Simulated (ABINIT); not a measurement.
# TlBr (Pm-3m): a self-consistent loop beyond G0W0, cycle by cycle, part 3 of 4

How far does self-consistency move the gap of TlBr (Pm-3m)?

ABINIT 10.8.3; PBE and many-body steps on it, plane waves. Known limits of the many-body steps: not at the basis limit; no spin-orbit coupling; coarse k mesh.

So far. Step 11 (QSGW, cycle 3): Against the cycle before, the gap moves by +0.030 eV.

## Step 14: QSGW, cycle 4

This step: QSGW on PBE, plane waves, norm-conserving pseudopotentials.

The input, run.abi:

```
acell 3*1.0 Angstrom
rprim 
  3.980000000000 0.000000000000 0.000000000000
  0.000000000000 3.980000000000 0.000000000000
  0.000000000000 0.000000000000 3.980000000000
ntypat 2
znucl 81 35
natom 2
typat 1 2
xred 
  0.000000000000 0.000000000000 0.000000000000
  0.500000000000 0.500000000000 0.500000000000
pp_dirpath "pseudos"
pseudos "Tl.upf, Br.upf"
ecut 34
ngkpt 4 4 4
nshiftk 1
shiftk 0 0 0
kptopt 1
chksymbreak 0
istwfk *1
occopt 1
irdwfk 1
optdriver 4
nband 121
gwcalctyp 28
ecutsigx 34
symsigma 0
nkptgw 10
kptgw 
  0.0000000000 0.0000000000 0.0000000000
  0.2500000000 0.0000000000 0.0000000000
  0.5000000000 0.0000000000 0.0000000000
  0.2500000000 0.2500000000 0.0000000000
  0.5000000000 0.2500000000 0.0000000000
  0.5000000000 0.5000000000 0.0000000000
  0.2500000000 0.2500000000 0.2500000000
  0.5000000000 0.2500000000 0.2500000000
  0.5000000000 0.5000000000 0.2500000000
  0.5000000000 0.5000000000 0.5000000000
bdgw 
  16 37
  16 37
  16 37
  16 37
  16 37
  16 37
  16 37
  16 37
  16 37
  16 37
ecuteps 5
irdscr 1
ppmodel 1
irdqps 1
rhoqpmix 0.3
indata_prefix "in"
outdata_prefix "out"
tmpdata_prefix "tmp"
```

Started as:

```bash
OMP_NUM_THREADS=1 mpirun -n 4 abinit run.abi > log
```

What it wrote:

```text
.Version 10.8.3 of ABINIT. v10.8.2 released Aug 2026.

 Symmetries : space group Pm -3 m (#221); Bravais cP (primitive cubic)
[... echo of the input left out ...]
== DATASET  1 ==================================================================
-   mpi_nproc: 4, omp_nthreads: 1 (-1 if OMP is not activated)

--- !DatasetInfo
iteration_state: {dtset: 1, }
dimensions: {natom: 2, nkpt: 10, mband: 121, nsppol: 1, nspinor: 1, nspden: 1, mpw: 4068, }
cutoff_energies: {ecut:  34.0, pawecutdg:  -1.0, }
[...]
.  kptgw no:  4; Maximum DeltaE = (  -0.009   0.000) for band index:  3
[...]
.  kptgw no:  9; Maximum DeltaE = (  -0.042  -0.003) for band index:  4
.  kptgw no: 10; Maximum DeltaE = (   0.015   0.001) for band index:  3

== END DATASET(S) ==============================================================
================================================================================

 -outvars: echo values of variables after computation  --------
           etotal      0.0000000000E+00
            nband         121
             nkpt          10
          spgroup         221
 [... the other variables as echoed above ...]

 Calculation completed.
```

The job ended after 10 min (4 MPI ranks of Arm Neoverse V1, shared host; peak memory 1.8 GiB; 41 min of CPU time).

Numbers from this step:

- quasiparticle gap on the mesh: 4.138 eV
- gap of the density functional on the mesh: 1.862 eV
- k of the valence top: 0.5, 0, 0
- k of the conduction bottom: 0.5, 0, 0
- least direct quasiparticle gap on the computed points: 4.138 eV

Against the cycle before, the gap moves by −0.116 eV.

## Step 15: Screening, 4×4×4 mesh, 121 bands, screening to 136.1 eV

This step: RPA screening on PBE, plane waves, norm-conserving pseudopotentials.

The input, run.abi:

```
acell 3*1.0 Angstrom
rprim 
  3.980000000000 0.000000000000 0.000000000000
  0.000000000000 3.980000000000 0.000000000000
  0.000000000000 0.000000000000 3.980000000000
ntypat 2
znucl 81 35
natom 2
typat 1 2
xred 
  0.000000000000 0.000000000000 0.000000000000
  0.500000000000 0.500000000000 0.500000000000
pp_dirpath "pseudos"
pseudos "Tl.upf, Br.upf"
ecut 34
ngkpt 4 4 4
nshiftk 1
shiftk 0 0 0
kptopt 1
chksymbreak 0
istwfk *1
occopt 1
irdwfk 1
optdriver 3
nband 121
ecuteps 5
inclvkb 2
awtr 1
symchi 1
gwcalctyp 28
mbpt_sciss 2.579 eV
nqptdm 1
qptdm 
  0 0 0
indata_prefix "in"
outdata_prefix "out"
tmpdata_prefix "tmp"
```

What it wrote:

```text
.Version 10.8.3 of ABINIT. v10.8.2 released Aug 2026.

 Symmetries : space group Pm -3 m (#221); Bravais cP (primitive cubic)
[... echo of the input left out ...]
== DATASET  1 ==================================================================
-   mpi_nproc: 4, omp_nthreads: 1 (-1 if OMP is not activated)

--- !DatasetInfo
iteration_state: {dtset: 1, }
dimensions: {natom: 2, nkpt: 10, mband: 121, nsppol: 1, nspinor: 1, nspden: 1, mpw: 4068, }
cutoff_energies: {ecut:  34.0, pawecutdg:  -1.0, }
[...]
[... chi0 elements left out ...]
 For q-point:  0.000010 0.000020 0.000030
  dielectric constant =   4.5592
  dielectric constant without local fields =   5.1983

  Average fulfillment of the sum rule on Im[epsilon] for q-point    1 :     67.92  [%]
[... wings left out ...]
== END DATASET(S) ==============================================================
================================================================================

 -outvars: echo values of variables after computation  --------
           etotal      0.0000000000E+00
            nband         121
             nkpt          10
          spgroup         221
 [... the other variables as echoed above ...]

 Calculation completed.
```

It took 14 s on 4 MPI ranks; peak memory 0.96 GiB; 54 s of CPU time.

Numbers from this step:

* ε∞ with local fields, on this mesh, along the program's q direction: 4.559
* the same without local fields: 5.198
* plasma frequency: 28.83 eV
* plane waves in the screening matrix: 251

This screening uses the functional's bands under a rigid shift, the mean opening of the cycle before.

## Step 16: Screening, 4×4×4 mesh, 121 bands, screening to 136.1 eV

This step: RPA screening on PBE from quasiparticle energies and orbitals, plane waves, norm-conserving pseudopotentials.

run.abi, as its differences from that of step 15:

```diff
@@ -29,7 +29,15 @@
 symchi 1
+irdqps 1
 gwcalctyp 28
-mbpt_sciss 2.579 eV
-nqptdm 1
+nqptdm 9
 qptdm 
-  0 0 0
+  0.2500000000 0.0000000000 0.0000000000
+  0.5000000000 0.0000000000 0.0000000000
+  0.2500000000 0.2500000000 0.0000000000
+  0.5000000000 0.2500000000 0.0000000000
+  0.5000000000 0.5000000000 0.0000000000
+  0.2500000000 0.2500000000 0.2500000000
+  0.5000000000 0.2500000000 0.2500000000
+  0.5000000000 0.5000000000 0.2500000000
+  0.5000000000 0.5000000000 0.5000000000
 indata_prefix "in"
```

The input, mrgscr.stdin:

```
2
merged
q0_SCR
out_SCR
1
```

Started as:

```bash
OMP_NUM_THREADS=1 mpirun -n 4 abinit run.abi > log; mrgscr < mrgscr.stdin
```

What it wrote:

```text
.Version 10.8.3 of ABINIT. v10.8.2 released Aug 2026.

 Symmetries : space group Pm -3 m (#221); Bravais cP (primitive cubic)
[... echo of the input left out ...]
== DATASET  1 ==================================================================
-   mpi_nproc: 4, omp_nthreads: 1 (-1 if OMP is not activated)

--- !DatasetInfo
iteration_state: {dtset: 1, }
dimensions: {natom: 2, nkpt: 10, mband: 121, nsppol: 1, nspinor: 1, nspden: 1, mpw: 4068, }
cutoff_energies: {ecut:  34.0, pawecutdg:  -1.0, }
[...]
q-point number  1        q = ( 0.250000, 0.000000, 0.000000) [r.l.u.]
--------------------------------------------------------------------------------
[... chi0 elements left out ...]
  Average fulfillment of the sum rule on Im[epsilon] for q-point    2 :     82.64  [%]

--------------------------------------------------------------------------------
  q-point number  2        q = ( 0.500000, 0.000000, 0.000000) [r.l.u.]
--------------------------------------------------------------------------------
[... chi0 elements left out ...]
  Average fulfillment of the sum rule on Im[epsilon] for q-point    3 :     75.89  [%]

 [... 7 further q-points ...]
```

Elapsed: 59 s, on 4 MPI ranks; peak memory 0.95 GiB.

This step gave:

- plasma frequency: 28.83 eV
- plane waves in the screening matrix: 251

This screening reads the quasiparticle levels of the cycle before.

## Step 17: QSGW, cycle 5

This step: QSGW on PBE, plane waves, norm-conserving pseudopotentials.

run.abi, as its differences from that of step 16:

```diff
@@ -23,12 +23,10 @@
 irdwfk 1
-optdriver 3
+optdriver 4
 nband 121
-ecuteps 5
-inclvkb 2
-awtr 1
-symchi 1
-irdqps 1
 gwcalctyp 28
-nqptdm 9
-qptdm 
+ecutsigx 34
+symsigma 0
+nkptgw 10
+kptgw 
+  0.0000000000 0.0000000000 0.0000000000
   0.2500000000 0.0000000000 0.0000000000
@@ -42,2 +40,18 @@
   0.5000000000 0.5000000000 0.5000000000
+bdgw 
+  16 37
+  16 37
+  16 37
+  16 37
+  16 37
+  16 37
+  16 37
+  16 37
+  16 37
+  16 37
+ecuteps 5
+irdscr 1
+ppmodel 1
+irdqps 1
+rhoqpmix 0.3
 indata_prefix "in"
```

Started as:

```bash
OMP_NUM_THREADS=1 mpirun -n 4 abinit run.abi > log
```

What it wrote:

```text
.Version 10.8.3 of ABINIT. v10.8.2 released Aug 2026.

 Symmetries : space group Pm -3 m (#221); Bravais cP (primitive cubic)
[... echo of the input left out ...]
== DATASET  1 ==================================================================
-   mpi_nproc: 4, omp_nthreads: 1 (-1 if OMP is not activated)

--- !DatasetInfo
iteration_state: {dtset: 1, }
dimensions: {natom: 2, nkpt: 10, mband: 121, nsppol: 1, nspinor: 1, nspden: 1, mpw: 4068, }
cutoff_energies: {ecut:  34.0, pawecutdg:  -1.0, }
[...]
.  kptgw no:  3; Maximum DeltaE = (  -0.042  -0.001) for band index:  3
[...]
.  kptgw no:  9; Maximum DeltaE = (  -0.041  -0.004) for band index:  4
.  kptgw no: 10; Maximum DeltaE = (  -0.047   0.003) for band index:  4

== END DATASET(S) ==============================================================
================================================================================

 -outvars: echo values of variables after computation  --------
           etotal      0.0000000000E+00
            nband         121
             nkpt          10
          spgroup         221
 [... the other variables as echoed above ...]

 Calculation completed.
```

Run time: 9 min. Hardware: 4 MPI ranks; peak memory 1.8 GiB.

Numbers from this step:

```
quasiparticle gap on the mesh                         : 4.033 eV
gap of the density functional on the mesh             : 1.862 eV
k of the valence top                                  : 0.5, 0, 0
k of the conduction bottom                            : 0.5, 0, 0
least direct quasiparticle gap on the computed points : 4.033 eV
```

Against the cycle before, the gap moves by −0.105 eV.

## Step 18: Screening, 4×4×4 mesh, 121 bands, screening to 136.1 eV

This step: RPA screening on PBE, plane waves, norm-conserving pseudopotentials.

The input, run.abi:

```
acell 3*1.0 Angstrom
rprim 
  3.980000000000 0.000000000000 0.000000000000
  0.000000000000 3.980000000000 0.000000000000
  0.000000000000 0.000000000000 3.980000000000
ntypat 2
znucl 81 35
natom 2
typat 1 2
xred 
  0.000000000000 0.000000000000 0.000000000000
  0.500000000000 0.500000000000 0.500000000000
pp_dirpath "pseudos"
pseudos "Tl.upf, Br.upf"
ecut 34
ngkpt 4 4 4
nshiftk 1
shiftk 0 0 0
kptopt 1
chksymbreak 0
istwfk *1
occopt 1
irdwfk 1
optdriver 3
nband 121
ecuteps 5
inclvkb 2
awtr 1
symchi 1
gwcalctyp 28
mbpt_sciss 2.468 eV
nqptdm 1
qptdm 
  0 0 0
indata_prefix "in"
outdata_prefix "out"
tmpdata_prefix "tmp"
```

What it wrote:

```text
.Version 10.8.3 of ABINIT. v10.8.2 released Aug 2026.

 Symmetries : space group Pm -3 m (#221); Bravais cP (primitive cubic)
[... echo of the input left out ...]
== DATASET  1 ==================================================================
-   mpi_nproc: 4, omp_nthreads: 1 (-1 if OMP is not activated)

--- !DatasetInfo
iteration_state: {dtset: 1, }
dimensions: {natom: 2, nkpt: 10, mband: 121, nsppol: 1, nspinor: 1, nspden: 1, mpw: 4068, }
cutoff_energies: {ecut:  34.0, pawecutdg:  -1.0, }
[...]
[... chi0 elements left out ...]
 For q-point:  0.000010 0.000020 0.000030
  dielectric constant =   4.6100
  dielectric constant without local fields =   5.2594

  Average fulfillment of the sum rule on Im[epsilon] for q-point    1 :     67.75  [%]
[... wings left out ...]
== END DATASET(S) ==============================================================
================================================================================

 -outvars: echo values of variables after computation  --------
           etotal      0.0000000000E+00
            nband         121
             nkpt          10
          spgroup         221
 [... the other variables as echoed above ...]

 Calculation completed.
```

Run time: 13 s. Hardware: 4 MPI ranks; peak memory 0.98 GiB; 54 s of CPU time.

Numbers from this step:

* ε∞ with local fields, on this mesh, along the program's q direction: 4.61
* the same without local fields: 5.259
* plasma frequency: 28.83 eV
* plane waves in the screening matrix: 251

This screening uses the functional's bands under a rigid shift, the mean opening of the cycle before.

## Step 19: Screening, 4×4×4 mesh, 121 bands, screening to 136.1 eV

This step: RPA screening on PBE from quasiparticle energies and orbitals, plane waves, norm-conserving pseudopotentials.

run.abi, as its differences from that of step 18:

```diff
@@ -29,7 +29,15 @@
 symchi 1
+irdqps 1
 gwcalctyp 28
-mbpt_sciss 2.468 eV
-nqptdm 1
+nqptdm 9
 qptdm 
-  0 0 0
+  0.2500000000 0.0000000000 0.0000000000
+  0.5000000000 0.0000000000 0.0000000000
+  0.2500000000 0.2500000000 0.0000000000
+  0.5000000000 0.2500000000 0.0000000000
+  0.5000000000 0.5000000000 0.0000000000
+  0.2500000000 0.2500000000 0.2500000000
+  0.5000000000 0.2500000000 0.2500000000
+  0.5000000000 0.5000000000 0.2500000000
+  0.5000000000 0.5000000000 0.5000000000
 indata_prefix "in"
```

mrgscr.stdin is that of step 16.

Started as:

```bash
OMP_NUM_THREADS=1 mpirun -n 4 abinit run.abi > log; mrgscr < mrgscr.stdin
```

What it wrote:

```text
.Version 10.8.3 of ABINIT. v10.8.2 released Aug 2026.

 Symmetries : space group Pm -3 m (#221); Bravais cP (primitive cubic)
[... echo of the input left out ...]
== DATASET  1 ==================================================================
-   mpi_nproc: 4, omp_nthreads: 1 (-1 if OMP is not activated)

--- !DatasetInfo
iteration_state: {dtset: 1, }
dimensions: {natom: 2, nkpt: 10, mband: 121, nsppol: 1, nspinor: 1, nspden: 1, mpw: 4068, }
cutoff_energies: {ecut:  34.0, pawecutdg:  -1.0, }
[...]
q-point number  1        q = ( 0.250000, 0.000000, 0.000000) [r.l.u.]
--------------------------------------------------------------------------------
[... chi0 elements left out ...]
  Average fulfillment of the sum rule on Im[epsilon] for q-point    2 :     82.58  [%]

--------------------------------------------------------------------------------
  q-point number  2        q = ( 0.500000, 0.000000, 0.000000) [r.l.u.]
--------------------------------------------------------------------------------
[... chi0 elements left out ...]
  Average fulfillment of the sum rule on Im[epsilon] for q-point    3 :     75.86  [%]

 [... 7 further q-points ...]
```

The job ended after 60 s (4 MPI ranks; peak memory 0.95 GiB).

This step gave:

```
plasma frequency                    : 28.83 eV
plane waves in the screening matrix : 251
```

This screening reads the quasiparticle levels of the cycle before.

## Step 20: QSGW, cycle 6

This step: QSGW on PBE, plane waves, norm-conserving pseudopotentials.

run.abi, as its differences from that of step 19:

```diff
@@ -23,12 +23,10 @@
 irdwfk 1
-optdriver 3
+optdriver 4
 nband 121
-ecuteps 5
-inclvkb 2
-awtr 1
-symchi 1
-irdqps 1
 gwcalctyp 28
-nqptdm 9
-qptdm 
+ecutsigx 34
+symsigma 0
+nkptgw 10
+kptgw 
+  0.0000000000 0.0000000000 0.0000000000
   0.2500000000 0.0000000000 0.0000000000
@@ -42,2 +40,18 @@
   0.5000000000 0.5000000000 0.5000000000
+bdgw 
+  16 37
+  16 37
+  16 37
+  16 37
+  16 37
+  16 37
+  16 37
+  16 37
+  16 37
+  16 37
+ecuteps 5
+irdscr 1
+ppmodel 1
+irdqps 1
+rhoqpmix 0.3
 indata_prefix "in"
```

Started as:

```bash
OMP_NUM_THREADS=1 mpirun -n 4 abinit run.abi > log
```

What it wrote:

```text
.Version 10.8.3 of ABINIT. v10.8.2 released Aug 2026.

 Symmetries : space group Pm -3 m (#221); Bravais cP (primitive cubic)
[... echo of the input left out ...]
== DATASET  1 ==================================================================
-   mpi_nproc: 4, omp_nthreads: 1 (-1 if OMP is not activated)

--- !DatasetInfo
iteration_state: {dtset: 1, }
dimensions: {natom: 2, nkpt: 10, mband: 121, nsppol: 1, nspinor: 1, nspden: 1, mpw: 4068, }
cutoff_energies: {ecut:  34.0, pawecutdg:  -1.0, }
[...]
.  kptgw no:  4; Maximum DeltaE = (  -0.026  -0.002) for band index:  3
[...]
.  kptgw no:  9; Maximum DeltaE = (  -0.028   0.000) for band index: 22
.  kptgw no: 10; Maximum DeltaE = (   0.034   0.001) for band index: 19

== END DATASET(S) ==============================================================
================================================================================

 -outvars: echo values of variables after computation  --------
           etotal      0.0000000000E+00
            nband         121
             nkpt          10
          spgroup         221
 [... the other variables as echoed above ...]

 Calculation completed.
```

The job ended after 10 min (4 MPI ranks; peak memory 1.8 GiB; 41 min of CPU time).

This step gave:

| Property | Result |
| --- | --- |
| quasiparticle gap on the mesh | 3.974 eV |
| gap of the density functional on the mesh | 1.862 eV |
| k of the valence top | 0.5, 0, 0 |
| k of the conduction bottom | 0.5, 0, 0 |
| least direct quasiparticle gap on the computed points | 3.974 eV |

Against the cycle before, the gap moves by −0.059 eV.

## Step 21: Screening, 4×4×4 mesh, 121 bands, screening to 136.1 eV

This step: RPA screening on PBE, plane waves, norm-conserving pseudopotentials.

The input, run.abi:

```
acell 3*1.0 Angstrom
rprim 
  3.980000000000 0.000000000000 0.000000000000
  0.000000000000 3.980000000000 0.000000000000
  0.000000000000 0.000000000000 3.980000000000
ntypat 2
znucl 81 35
natom 2
typat 1 2
xred 
  0.000000000000 0.000000000000 0.000000000000
  0.500000000000 0.500000000000 0.500000000000
pp_dirpath "pseudos"
pseudos "Tl.upf, Br.upf"
ecut 34
ngkpt 4 4 4
nshiftk 1
shiftk 0 0 0
kptopt 1
chksymbreak 0
istwfk *1
occopt 1
irdwfk 1
optdriver 3
nband 121
ecuteps 5
inclvkb 2
awtr 1
symchi 1
gwcalctyp 28
mbpt_sciss 2.410 eV
nqptdm 1
qptdm 
  0 0 0
indata_prefix "in"
outdata_prefix "out"
tmpdata_prefix "tmp"
```

What it wrote:

```text
.Version 10.8.3 of ABINIT. v10.8.2 released Aug 2026.

 Symmetries : space group Pm -3 m (#221); Bravais cP (primitive cubic)
[... echo of the input left out ...]
== DATASET  1 ==================================================================
-   mpi_nproc: 4, omp_nthreads: 1 (-1 if OMP is not activated)

--- !DatasetInfo
iteration_state: {dtset: 1, }
dimensions: {natom: 2, nkpt: 10, mband: 121, nsppol: 1, nspinor: 1, nspden: 1, mpw: 4068, }
cutoff_energies: {ecut:  34.0, pawecutdg:  -1.0, }
[...]
[... chi0 elements left out ...]
 For q-point:  0.000010 0.000020 0.000030
  dielectric constant =   4.6372
  dielectric constant without local fields =   5.2922

  Average fulfillment of the sum rule on Im[epsilon] for q-point    1 :     67.66  [%]
[... wings left out ...]
== END DATASET(S) ==============================================================
================================================================================

 -outvars: echo values of variables after computation  --------
           etotal      0.0000000000E+00
            nband         121
             nkpt          10
          spgroup         221
 [... the other variables as echoed above ...]

 Calculation completed.
```

Wall time 17 s (4 MPI ranks); peak memory 0.98 GiB.

This step gave:

```
ε∞ with local fields, on this mesh, along the program's q direction : 4.637
the same without local fields                                       : 5.292
plasma frequency                                                    : 28.83 eV
plane waves in the screening matrix                                 : 251
```

This screening uses the functional's bands under a rigid shift, the mean opening of the cycle before.

[end of part 3 of 4]

[Paths, hosts, dates, memory and timing lines, banners, echoed tables and standing remarks are left out of the program output.]

[Logs are printed without paths, hosts, clocks, repeated set-up lines and the standing remarks that a program may print on its own settings, such as how far it seeks lower states.]

[Runs of the session that timed out or met a known fault of the program may be left out.]

[Hosts, paths, dates, database ids (printed as entryN), source tags and the programs' standing remarks are cut or masked in the printed files.]

[G0W0 gaps are taken among the corrected bands and points alone; a level outside them can change the order at an edge.]

[Where the unnamed code stands beside ABINIT at settings called matched, ABINIT's density can come from a denser mesh and the files from another edition; pairs whose starting gaps differed by over 0.03 eV were left out, so agreement reads better than it is.]
